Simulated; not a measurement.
## MoSeS (model structure): what the settings do to the optical spectrum

How far do the settings move the optical read-outs of MoSeS (model structure)? The cell was made here by substitution or stacking, whether or not such a phase is known.

Calculated with an electronic-structure code; DFT, PBE, plane-wave PAW, default files, scalar-relativistic, independent-particle optical response without local fields.

This is a report of a sequence of runs, with most program output left out.

## 1. Set-up

The cell holds 3 atoms: 1 Mo, 1 Se and 1 S. Its edges and angles: a = 3.289 Å, b = 3.289 Å, c = 30.142 Å, α = 90.0°, β = 90.0°, γ = 60.0°. The S of the upper face replaced by Se in a single layer of MoS2. Vacuum lies along c. The height across the vacuum is the one that the program set for its solve, not the one typed.

## 2. Relaxation

The structure was built or cut out here, so it is relaxed before any spectrum is computed.

This step: DFT, PBE, plane-wave PAW, default files, scalar-relativistic, relaxation.

Contents of input.yaml:

```yaml
crystal:
  lattice:
    - [3.28860577, 0.0, 0.0]
    - [1.64430288, 2.84801614, 0.0]
    - [0.0, 0.0, 19.05749833]
  atoms:
    - { symbol: Mo, position: [0.33333333, 0.33333333, 0.5] }
    - { symbol: Se, position: [0.66666667, 0.66666667, 0.58319284] }
    - { symbol: S, position: [0.0, 0.0, 0.41680716] }
  periodic: [true, true, false]
kpoints:
  mp_grid: { grid: [9, 9, 1] }
scf:
  occupations: { method: fermi_dirac, width: 0.05 }
hamiltonian:
  xc: pbe
  pseudopotentials: { kind: paw }
output:
  forces: true
  stress: true
relax:
  f_tol: 0.02
  max_steps: 50
  cell: {}
```

Launch:

```bash
dft run input.yaml --threads 4 --pin off --max-ram 8192MiB --backend cpu --events-out ev --progress --plain --runs-dir out
```

The job ended after 7.7 s (4 threads of Intel Xeon Platinum 8375C at 2.90GHz (Ice Lake), shared host; peak memory 0.64 GiB; 28 s of CPU time).

With the open boundary the program solves in a cell lengthened to 30.1 Å along the normal; volumes below are of that cell.

Step by step:

```
step  energy less that of the first step (eV)  largest force component (eV/Å)  volume (Å³)
   1                                   0.0000                          2.4761       282.31
   2                                  -0.1694                          0.4768       275.29
   3                                  -0.1812                          0.3274       271.87
   4                                  -0.1850                          0.0170       271.43
  5*                                  -0.1847                          0.0169       271.43
```

Relaxation steps marked * repeat the geometry before them on a plane-wave basis chosen anew for their cell, so energy and pressure can jump there.

The run keeps the 6 symmetry operations that it works with, so distortions that break them were not tested.

| cell as run | before | after | change |
| --- | --- | --- | --- |
| a (Å) | 3.289 | 3.225 | -1.9 % |
| b (Å) | 3.289 | 3.225 | -1.9 % |

The atoms that moved most (Å, along periodic axes as changes of fractional coordinates times the final cell, across vacuum about the mean position):

| atom | dx | dy | dz | length |
| --- | --- | --- | --- | --- |
| Se2 | 0.000 | 0.000 | 0.116 | 0.116 |
| Mo1 | 0.000 | 0.000 | -0.080 | 0.080 |
| S3 | 0.000 | 0.000 | -0.037 | 0.037 |

Final coordinates:

```xyz
3
Lattice="3.2246 0.0000 0.0000 1.6123 2.7926 0.0000 0.0000 0.0000 30.1418" Properties=species:S:1:pos:R:3
Mo    1.6123    0.9309    9.4492
Se    3.2246    1.8617   11.2305
S     0.0000    0.0000    7.9066
```

The relaxation ends with a largest force component of 0.017 eV/Å.

## 3. Spectrum

The spectrum is a sum over vertical transitions between filled and empty bands at the fixed density, so many empty bands are needed.

This step: DFT, PBE, plane-wave PAW, default files, scalar-relativistic, independent-particle optical response without local fields.

Contents of input.yaml:

```yaml
crystal:
  lattice:
    - [3.2246179832, 2.8e-09, 0.0]
    - [1.6123089892, 2.7926010924, 0.0]
    - [0.0, 0.0, 30.1417896375]
  atoms:
    - { symbol: Mo, position: [0.3333333333, 0.3333333333, 0.3134917205] }
    - { symbol: Se, position: [0.6666666667, 0.6666666667, 0.3725875172] }
    - { symbol: S, position: [0.0, 0.0, 0.2623132711] }
  periodic: [true, true, false]
kpoints:
  mp_grid: { grid: [12, 12, 1] }
scf:
  occupations: { method: fermi_dirac, width: 0.1 }
hamiltonian:
  xc: pbe
  pseudopotentials: { kind: paw }
output:
  optics:
    e_range: [0, 12]
    de: 0.05
    sigma: 0.1
    drude_damping: 0.03
    nscf_kmesh: { grid: [24, 24, 1] }
    bands: { spectra_wanted_up_to: 12 }
```

It took 58 s on 4 threads; peak memory 2.2 GiB.

This step gave:

- strongest absorbance peak: 5.347 eV
- peak absorbance: 18.22 %
- bands summed: 67
- spectra valid up to: 20.30 eV
- program's estimate of the k-sum error in Im epsilon: 0.21 %
- electrons in the f-sum: 20.96

The absorbance of the free sheet, E ∥ x or y has structure finer than the step of the table below, so its rows give means over 0.25 eV, whole bins alone (the curve runs from 0.3 to 12 eV). Peaks (eV: height): 1.500: 15.3, 3.950: 11.5, 4.400: 17.5, 5.350: 18.2, 7.000: 13.8, 9.050: 17.1, 10.800: 16.4.

The absorbance of the free sheet, E ∥ x or y by photon energy; means over each step:

| photon energy (eV) | absorbance of the free sheet, E ∥ x or y (%) |
| --- | --- |
| 0.50 | 6.33 |
| 0.75 | 6.36 |
| 1.00 | 8.32 |
| 1.25 | 13.9 |
| 1.50 | 14.7 |
| 1.75 | 11.4 |
| 2.00 | 10.9 |
| 2.25 | 10.1 |
| 2.50 | 7.07 |
| 2.75 | 6.53 |
| 3.00 | 7.12 |
| 3.25 | 8.82 |
| 3.50 | 8.29 |
| 3.75 | 9.51 |
| 4.00 | 10.8 |
| 4.25 | 12.7 |
| 4.50 | 16.3 |
| 4.75 | 12.1 |
| 5.00 | 12.9 |
| 5.25 | 16.2 |
| 5.50 | 15.6 |
| 5.75 | 13.1 |
| 6.00 | 11.1 |
| 6.25 | 9.00 |
| 6.50 | 9.08 |
| 6.75 | 8.70 |
| 7.00 | 11.6 |
| 7.25 | 7.96 |
| 7.50 | 5.93 |
| 7.75 | 8.46 |
| 8.00 | 6.26 |
| 8.25 | 5.84 |
| 8.50 | 6.47 |
| 8.75 | 11.4 |
| 9.00 | 15.4 |
| 9.25 | 12.0 |
| 9.50 | 10.7 |
| 9.75 | 11.7 |
| 10.00 | 12.8 |
| 10.25 | 15.0 |
| 10.50 | 14.5 |
| 10.75 | 16.1 |
| 11.00 | 15.4 |
| 11.25 | 13.3 |
| 11.50 | 12.4 |
| 11.75 | 12.4 |

## 4. Functional PBEsol

Another local or semilocal functional on the same cell shows how much of the result is the choice of functional.

This step: DFT, PBEsol, plane-wave PAW, default files, scalar-relativistic, independent-particle optical response without local fields.

input.yaml, as its differences from that of step 3:

```diff
@@ -15,3 +15,3 @@
 hamiltonian:
-  xc: pbe
+  xc: pbesol
   pseudopotentials: { kind: paw }
```

It took 66 s on 4 threads; peak memory 2.2 GiB.

Numbers from this step:

- strongest absorbance peak: 5.334 eV
- peak absorbance: 18.15 %
- bands summed: 66
- spectra valid up to: 19.92 eV
- electrons in the f-sum: 20.94

The absorbance of the free sheet has structure finer than the step of the table below, so its rows give means over 0.25 eV, whole bins alone (the curve runs from 0.3 to 12 eV). Peaks (eV: height): base run 1.500: 15.3, 3.950: 11.5, 4.400: 17.5, 5.350: 18.2, 7.000: 13.8, 9.050: 17.1, 10.800: 16.4; functional PBEsol 1.500: 15.4, 3.950: 11.6, 4.400: 17.4, 5.350: 18.1, 6.950: 14.6, 9.100: 17.3, 10.750: 16.2.

The runs together. Table of absorbance of the free sheet by photon energy; means over each step:

```csv
photon energy (eV),base run (%),functional PBEsol (%)
0.50,6.33,6.41
0.75,6.36,6.41
1.00,8.32,8.14
1.25,13.9,13.7
1.50,14.7,14.8
1.75,11.4,11.8
2.00,10.9,11.2
2.25,10.1,10.3
2.50,7.07,7.27
2.75,6.53,6.58
3.00,7.12,7.12
3.25,8.82,8.97
3.50,8.29,8.43
3.75,9.51,9.60
4.00,10.8,11.0
4.25,12.7,13.3
4.50,16.3,16.3
4.75,12.1,12.1
5.00,12.9,12.9
5.25,16.2,16.3
5.50,15.6,15.1
5.75,13.1,13.2
6.00,11.1,11.3
6.25,9.00,9.16
6.50,9.08,9.59
6.75,8.70,9.45
7.00,11.6,12.0
7.25,7.96,7.69
7.50,5.93,5.92
7.75,8.46,8.41
8.00,6.26,6.56
8.25,5.84,6.09
8.50,6.47,6.99
8.75,11.4,11.9
9.00,15.4,15.3
9.25,12.0,12.6
9.50,10.7,10.8
9.75,11.7,12.0
10.00,12.8,13.2
10.25,15.0,14.8
10.50,14.5,14.8
10.75,16.1,16.0
11.00,15.4,14.9
11.25,13.3,12.7
11.50,12.4,12.4
11.75,12.4,12.0
```

The strongest peak goes from 5.35 to 5.33 eV, at about the same cost.

## 5. Outcome

* strongest absorbance peak: 5.35 eV
* peak absorbance: 18.2 %

In the base run the highest peak of the absorbance, the carriers’ rise at the lowest energies apart, is 18.2 % of normally incident light, at 5.35 eV (E ∥ x, up to 12 eV). The carriers' damping of 0.03 eV is typed, not computed; it shapes the response at the lowest energies. The run has no spin polarisation; magnetic order or correlation, untested here, could change the spectrum. In the base run the cell is 30.1 Å high, and the in-plane polarisability is (ε − 1) times that height over 4π; a run in another cell uses its own height. Bands touch or overlap by little at this level, so the carriers are few and their weight hangs on smearing, mesh and functional. The Fermi-Dirac width of 0.1 eV acts as an electron temperature of 1200 K in the carriers' term. Besides steps told in other documents, this task had 1 step that the program refused or didn't finish; those not told in a step above aren't shown.

[Logs are printed without paths, hosts, clocks, repeated set-up lines and the standing remarks that a program may print on its own settings, such as how far it seeks lower states.]

[Hosts, paths, dates, database ids (printed as entryN), source tags and the programs' standing remarks are cut or masked in the printed files.]
